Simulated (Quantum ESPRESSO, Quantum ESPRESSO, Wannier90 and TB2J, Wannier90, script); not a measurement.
# MnS: a test of exchange couplings that could not be completed

Aim: exchange couplings of MnS from a Wannier model, and a test of them on the energies of other orders.

Method: PBE with U = 4 eV on Mn, plane waves, collinear spins, in Quantum ESPRESSO, Wannier90 and TB2J.

The database entry behind the starting cell differs from later determinations by our own check (about 0.3 % short against later determinations), so it need not match the best structure at ambient conditions.

### 1. The starting structure

Symmetry: P6_3mc, No. 186, hexagonal system. The conventional cell has a = 3.976 Å, b = 3.976 Å, c = 6.432 Å, α = 90.00°, β = 90.00°, γ = 120.00°. Nearest to Mn lie 4 S at 2.41 to 2.48 Å. S has 4 Mn at 2.41 to 2.48 Å nearest. Farther neighbours and most contacts between anions are not listed.

Coordinates:

```cif
data_structure
_symmetry_space_group_name_H-M 'P6_3mc'
_symmetry_Int_Tables_number 186
_cell_length_a 3.9760
_cell_length_b 3.9760
_cell_length_c 6.4320
_cell_angle_alpha 90.000
_cell_angle_beta 90.000
_cell_angle_gamma 120.000
_cell_volume 88.06
loop_
_atom_site_label
_atom_site_type_symbol
_atom_site_symmetry_multiplicity
_atom_site_Wyckoff_symbol
_atom_site_fract_x
_atom_site_fract_y
_atom_site_fract_z
_atom_site_occupancy
Mn1 Mn 2 b 0.33333 0.66667 0.00000 1
S1 S 2 b 0.33333 0.66667 0.38500 1
```

The cell is taken from the Crystallography Open Database. 

### 2. Self-consistent run

Isotropic couplings come from the two spin channels of a collinear state, so this run has no spin–orbit coupling. It also sets the energy scale for the windows.

Starting order: parallel moments.

Input file scf.in:

```
&control
  calculation = 'scf', prefix = 'w', outdir = './tmp', pseudo_dir = './pseudo'
/
&system
  ibrav = 0, nat = 4, ntyp = 2
  ecutwfc = 82
  occupations = 'smearing', smearing = 'fd', degauss = 0.003675
  nbnd = 31
  nspin = 2
  starting_magnetization(1) = 0.450
/
&electrons
  conv_thr = 1e-09, mixing_beta = 0.4, mixing_mode = 'plain', electron_maxstep = 100
/
CELL_PARAMETERS angstrom
 3.97600000 0.00000000 0.00000000
 -1.98800000 3.44331701 0.00000000
 0.00000000 0.00000000 6.43200000
ATOMIC_SPECIES
 Mn 1.0 Mn.upf
 S 1.0 S.upf
ATOMIC_POSITIONS crystal
 Mn 0.33333333 0.66666667 0.00000000
 Mn 0.66666667 0.33333333 0.50000000
 S 0.33333333 0.66666667 0.38500000
 S 0.66666667 0.33333333 0.88500000
K_POINTS automatic
 6 6 4 0 0 0
HUBBARD ortho-atomic
 U Mn-3d 4.0
```

Started as:

```console
OMP_NUM_THREADS=1 mpirun -n 4 pw.x -nk 4 -in scf.in > scf.out
```

The log of the run:

```text
[excerpt: banner, timings and solver notes left out]
Program PWSCF v.7.5 starts
     bravais-lattice index     =            0
     lattice parameter (alat)  =       7.5136  a.u.
     unit-cell volume          =     594.2457 (a.u.)^3
     number of atoms/cell      =            4
     number of atomic types    =            2
     number of electrons       =        42.00
     number of Kohn-Sham states=           31
     kinetic-energy cutoff     =      82.0000  Ry
     charge density cutoff     =     328.0000  Ry
     scf convergence threshold =      1.0E-09
     mixing beta               =       0.4000
     number of iterations used =            8  plain     mixing
     Exchange-correlation= PBE
                           (   1   4   3   4   0   0   0)
     Hubbard projectors: ortho-atomic
     Hubbard parameters of DFT+U (Dudarev formulation) in eV:
     U(Mn-3d) =  4.0000
     Internal variables: lda_plus_u =T, lda_plus_u_kind = 0
     Internal variables: orbital_resolved =F, hub_pot_fix =F, apply_U = F
     celldm(1)=   7.513551  celldm(2)=   0.000000  celldm(3)=   0.000000
     celldm(4)=   0.000000  celldm(5)=   0.000000  celldm(6)=   0.000000
     crystal axes: (cart. coord. in units of alat)
               a(1) = (   1.000000   0.000000   0.000000 )
               a(2) = (  -0.500000   0.866025   0.000000 )
               a(3) = (   0.000000   0.000000   1.617706 )
     reciprocal axes: (cart. coord. in units 2 pi/alat)
               b(1) = (  1.000000  0.577350 -0.000000 )
               b(2) = (  0.000000  1.154701  0.000000 )
               b(3) = (  0.000000 -0.000000  0.618159 )
     PseudoPot. # 1 for Mn read from file:
     ./pseudo/Mn.upf
     Pseudo is Norm-conserving + core correction, Zval = 15.0
     Generated using ONCVPSP code by D. R. Hamann
     PseudoPot. # 2 for S  read from file:
     ./pseudo/S.upf
     Pseudo is Norm-conserving + core correction, Zval =  6.0
     Generated using ONCVPSP code by D. R. Hamann
     atomic species   valence    mass     pseudopotential
     Mn               15.00     1.00000     Mn( 1.00)
     S                 6.00     1.00000     S ( 1.00)
     Starting magnetic structure
     atomic species   magnetization
     Mn              0.450
     S               0.000
     12 Sym. Ops. (no inversion) found ( 6 have fractional translation)
[... cut ...]
    -5.2187  -5.2187   2.6440   2.6440   3.9419   3.9419   4.6195   4.6195
     9.3748   9.3748   9.9442   9.9442  10.3649  10.3649  10.5549  10.5549
    10.9266  10.9266  12.8059  12.8059  14.2073  14.2073  14.9494
          k = 0.3333 0.5774 0.0000 (  7473 PWs)   bands (ev):
   -70.2055 -70.2055 -38.8301 -38.8301 -38.8274 -38.8274 -38.8273 -38.8261
    -5.1576  -5.1576   3.1044   3.2857   3.2857   3.8871   4.0860   4.0860
     9.2208   9.3853   9.5035   9.5035   9.9873  10.6228  10.7447  10.7447
    11.0096  11.0096  13.1281  13.9424  13.9424  15.3084  15.3109
          k = 0.3333 0.5774 0.1545 (  7482 PWs)   bands (ev):
   -70.2055 -70.2055 -38.8304 -38.8304 -38.8272 -38.8272 -38.8271 -38.8263
    -5.1550  -5.1550   2.9916   2.9916   3.2025   3.7519   4.4501   4.4501
     9.2497   9.3758   9.6515   9.6515  10.1177  10.5667  10.6813  10.6813
    10.9459  10.9459  13.3809  13.5894  13.5894  14.9941  14.9944
          k = 0.3333 0.5774-0.3091 (  7434 PWs)   bands (ev):
   -70.2055 -70.2055 -38.8306 -38.8306 -38.8269 -38.8269 -38.8267 -38.8267
    -5.1524  -5.1524   2.8011   2.8011   3.4592   3.4592   4.7127   4.7127
     9.3188   9.3188   9.9069   9.9069  10.3835  10.3835  10.4806  10.4806
    10.8948  10.8948  13.2612  13.2612  14.1158  14.1158  14.8777
     the Fermi energy is     7.8795 ev
!    total energy              =    -479.88397191 Ry
     estimated scf accuracy    <          1.5E-10 Ry
     smearing contrib. (-TS)   =      -0.00000000 Ry
     internal energy E=F+TS    =    -479.88397191 Ry
     The total energy is F=E-TS. E is the sum of the following terms:
     one-electron contribution =    -305.90556843 Ry
     hartree contribution      =     165.10174385 Ry
     xc contribution           =     -86.28510190 Ry
     ewald contribution        =    -252.87415747 Ry
     Hubbard energy            =       0.07911204 Ry
     total magnetization       =    10.00 Bohr mag/cell
     absolute magnetization    =    10.00 Bohr mag/cell
     convergence has been achieved in  10 iterations
     XML data file, charge density, pseudopotentials, collected wavefunctions
     Called by init_run:
     Called by electrons:
     Called by c_bands:
     Called by *egterg:
     Called by h_psi:
                                        0.00s GPU  (     534 calls)
     General routines
     Parallel routines
     Hubbard U routines
=------------------------------------------------------------------------------=
   JOB DONE.
=------------------------------------------------------------------------------=
=------------------------------------------------------------------------------=
   JOB DONE.
=------------------------------------------------------------------------------=
```

The job ended after 48 s (4 MPI ranks of Arm Neoverse V1, shared host).

This step gave:

| Item | Value |
| --- | --- |
| Fermi energy | 7.880 eV |
| magnetization | 10 μB |
| absolute magnetization | 10 μB |

Spin moment in the sphere by atom:

```
atom  spin moment in the sphere (μB)
 Mn1                            4.35
 Mn2                            4.35
  S3                            0.05
  S4                            0.05
```

The run ends ferromagnetic, in the typed pattern.

### 3. States on the Wannier mesh

This interface needs every point of a uniform mesh, without symmetry, and many empty states for the outer window.

Input file nscf.in:

```
&control
  calculation = 'nscf', prefix = 'w', outdir = './tmp', pseudo_dir = './pseudo', verbosity = 'low'
/
&system
  ibrav = 0, nat = 4, ntyp = 2
  ecutwfc = 82
  occupations = 'smearing', smearing = 'fd', degauss = 0.003675
  nbnd = 40
  nspin = 2
  starting_magnetization(1) = 0.450
  nosym = .true., noinv = .true.
/
&electrons
  conv_thr = 1e-09, mixing_beta = 0.4, mixing_mode = 'plain', electron_maxstep = 100, diago_full_acc = .true.
/
CELL_PARAMETERS angstrom
 3.97600000 0.00000000 0.00000000
 -1.98800000 3.44331701 0.00000000
 0.00000000 0.00000000 6.43200000
ATOMIC_SPECIES
 Mn 1.0 Mn.upf
 S 1.0 S.upf
ATOMIC_POSITIONS crystal
 Mn 0.33333333 0.66666667 0.00000000
 Mn 0.66666667 0.33333333 0.50000000
 S 0.33333333 0.66666667 0.38500000
 S 0.66666667 0.33333333 0.88500000
K_POINTS crystal
48
 0.0000000000 0.0000000000 0.0000000000 0.02083333
 0.0000000000 0.0000000000 0.3333333333 0.02083333
 0.0000000000 0.0000000000 0.6666666667 0.02083333
 ... (the rest of the uniform mesh)
HUBBARD ortho-atomic
 U Mn-3d 4.0
```

Started as:

```console
OMP_NUM_THREADS=1 mpirun -n 4 pw.x -nk 4 -in nscf.in > nscf.out
```

The log of the run:

```text
[excerpt: banner, timings and solver notes left out]
[banner, memory and clock lines left out]
     bravais-lattice index     =            0
     lattice parameter (alat)  =       7.5136  a.u.
     unit-cell volume          =     594.2457 (a.u.)^3
     number of atoms/cell      =            4
     number of atomic types    =            2
     number of electrons       =        42.00
     number of Kohn-Sham states=           40
     kinetic-energy cutoff     =      82.0000  Ry
     charge density cutoff     =     328.0000  Ry
[...]
-70.2056 -70.2056 -38.8309 -38.8302 -38.8273 -38.8272 -38.8263 -38.8259
    -5.2840  -5.1543   2.7712   2.8190   3.7119   3.9366   4.3627   4.7031
     9.3303   9.3816   9.8320   9.8688  10.1917  10.4586  10.6032  10.7437
    10.9742  11.0182  12.8316  13.2764  14.2577  14.3477  14.4323  15.1455
    15.9525  16.5245  18.0996  18.8382  20.0382  20.3578  20.9358  21.1641
     the Fermi energy is     7.8764 ev
     (compare with:     7.8795 eV, computed in scf)
     XML data file, pseudopotentials, collected wavefunctions
                                        0.00s GPU  (     926 calls)
     Hubbard U routines
     Hubbard U routines
```

Elapsed: 2 min, on 4 MPI ranks.

### 4. The interface to Wannier90, spin up

Overlaps and projections are written for Wannier90; the same call with spin_component = 'down' serves the other channel.

Input file pw2wan.in:

```
&inputpp
  outdir = './tmp', prefix = 'w', seedname = 'w_up'
  write_mmn = .true., write_amn = .true., spin_component = 'up'
/
```

Started as:

```console
OMP_NUM_THREADS=1 mpirun -n 4 pw2wannier90.x -in pw2wan.in > pw2wannier90_up.out
```

The log of the run:

```text
[excerpt: banner, timings and solver notes left out]
[banner, memory and clock lines left out]
     Reading nscf_save data
     ./tmp/w.save/
     IMPORTANT: XC functional enforced from input :
     Exchange-correlation= PBE
                           (   1   4   3   4   0   0   0)
     Any further DFT definition will be discarded
     Please, verify this is what you really want
     Reading collected, re-writing distributed wavefunctions
      Spin CASE ( up )
  Wannier mode is: standalone
  -----------------
  *** Reading nnkp
  -----------------
[...]
[... cut ...]
    0.500005    0.288672    1.431670  1  2  1    1.000000
    0.500005    0.288672    1.431670  1  3  1    1.000000
  Reading data about k-point neighbours
  All neighbours are found
  Opening pp-files
  *** Compute  A projections
  Number of local k points =       96
  AMN calculated
  ---------------
  *** Compute  M
  ---------------
  Number of local k points =       96
  MMN calculated
  *** Orbital terms are not computed
  *** SHC terms are not computed
  ----------------
  *** Write bands
  ----------------
  *** Plot info is not printed
  *** Parity info is not printed
  ------------
  *** Stop pp
  ------------
     Internal routines:
     Internal routines:
```

Elapsed: 24 s, on 4 MPI ranks; 97 s of CPU time.

### 5. Wannier90, spin up

Wannier90 first disentangles the subspace, then fixes the gauge.

Input file w_up.win:

```
num_wann = 20
num_bands = 32
exclude_bands = 1-8
dis_win_max = 19.14
dis_froz_max = 10.88
dis_num_iter = 200
dis_conv_tol = 1e-7
dis_mix_ratio = 0.8
num_iter = 100
conv_tol = 1e-6
conv_window = 4
num_print_cycles = 50
guiding_centres = true
write_hr = true
write_xyz = true
begin projections
f=0.333333,0.666667,0.000000:s;d
f=0.666667,0.333333,0.500000:s;d
f=0.333333,0.666667,0.385000:s;p
f=0.666667,0.333333,0.885000:s;p
end projections
begin unit_cell_cart
ang
 3.97600000 0.00000000 0.00000000
 -1.98800000 3.44331701 0.00000000
 0.00000000 0.00000000 6.43200000
end unit_cell_cart
begin atoms_frac
Mn 0.33333333 0.66666667 0.00000000
Mn 0.66666667 0.33333333 0.50000000
S 0.33333333 0.66666667 0.38500000
S 0.66666667 0.33333333 0.88500000
end atoms_frac
mp_grid = 4 4 3
begin kpoints
 0.0000000000 0.0000000000 0.0000000000
 0.0000000000 0.0000000000 0.3333333333
 0.0000000000 0.0000000000 0.6666666667
 ... (the rest of the uniform mesh)
end kpoints
```

Started as:

```console
OMP_NUM_THREADS=1 mpirun -n 4 wannier90.x w_up > wannier90_up.out
```

The log of the run:

```text
[excerpt: banners, tables of k-points and intermediate centres left out]
                                    SYSTEM
                                    ------
                              Lattice Vectors (Ang)
                    a_1     3.976000   0.000000   0.000000
                    a_2    -1.988000   3.443317   0.000000
                    a_3     0.000000   0.000000   6.432000
                   Unit Cell Volume:      88.05812  (Ang^3)
                        Reciprocal-Space Vectors (Ang^-1)
                    b_1     1.580278   0.912374  -0.000000
[...]
 All done: wannier90 exiting
```

This step gave:

* gauge-invariant spread: 22.46 Å²
* diagonal spread: 0.2347 Å²
* off-diagonal spread: 5.097 Å²
* total spread: 27.79 Å²

Interpolated by postw90 (geninterp) along a path through the zone, the model misses the run's bands near the Fermi energy by 27 meV r.m.s. (179 meV at most).

### 6. Subspace and localisation, spin down

w_dn.win is the same file as w_up.win; the overlaps are those of the other spin channel.

Started as:

```console
OMP_NUM_THREADS=1 mpirun -n 4 wannier90.x w_dn > wannier90_dn.out
```

The log of the run:

```text
[excerpt: banners, tables of k-points and intermediate centres left out]
                                    SYSTEM
                                    ------
                              Lattice Vectors (Ang)
                    a_1     3.976000   0.000000   0.000000
                    a_2    -1.988000   3.443317   0.000000
                    a_3     0.000000   0.000000   6.432000
                   Unit Cell Volume:      88.05812  (Ang^3)
                        Reciprocal-Space Vectors (Ang^-1)
                    b_1     1.580278   0.912374  -0.000000
[...]
 All done: wannier90 exiting
```

Wannier90's subspace iteration was stopped at its cap, which is common practice; the check of the interpolation is the first test of the model.

Read from the output:

- gauge-invariant spread: 22.84 Å²
- diagonal spread: 0.03017 Å²
- off-diagonal spread: 4.177 Å²
- total spread: 27.04 Å²

Interpolated by postw90 (geninterp) along a path through the zone, the model misses the run's bands near the Fermi energy by 12 meV r.m.s. (22 meV at most).

[end of part 1 of 2]

[Logs and program files are shortened in this print: banners, set-up blocks, solver, clock and traceback lines can be left out without a mark of their own.]

[Logs are printed without paths, hosts, clocks, repeated set-up lines and the standing remarks that a program may print on its own settings, such as how far it seeks lower states.]

[Hosts, paths, dates, database ids (printed as entryN), source tags and the programs' standing remarks are cut or masked in the printed files.]

[Where a cell is said to come from a database of computed structures, the database is the Materials Project.]

[Lattice constants of own cells that a recipe calls measured were typed without a cited source.]
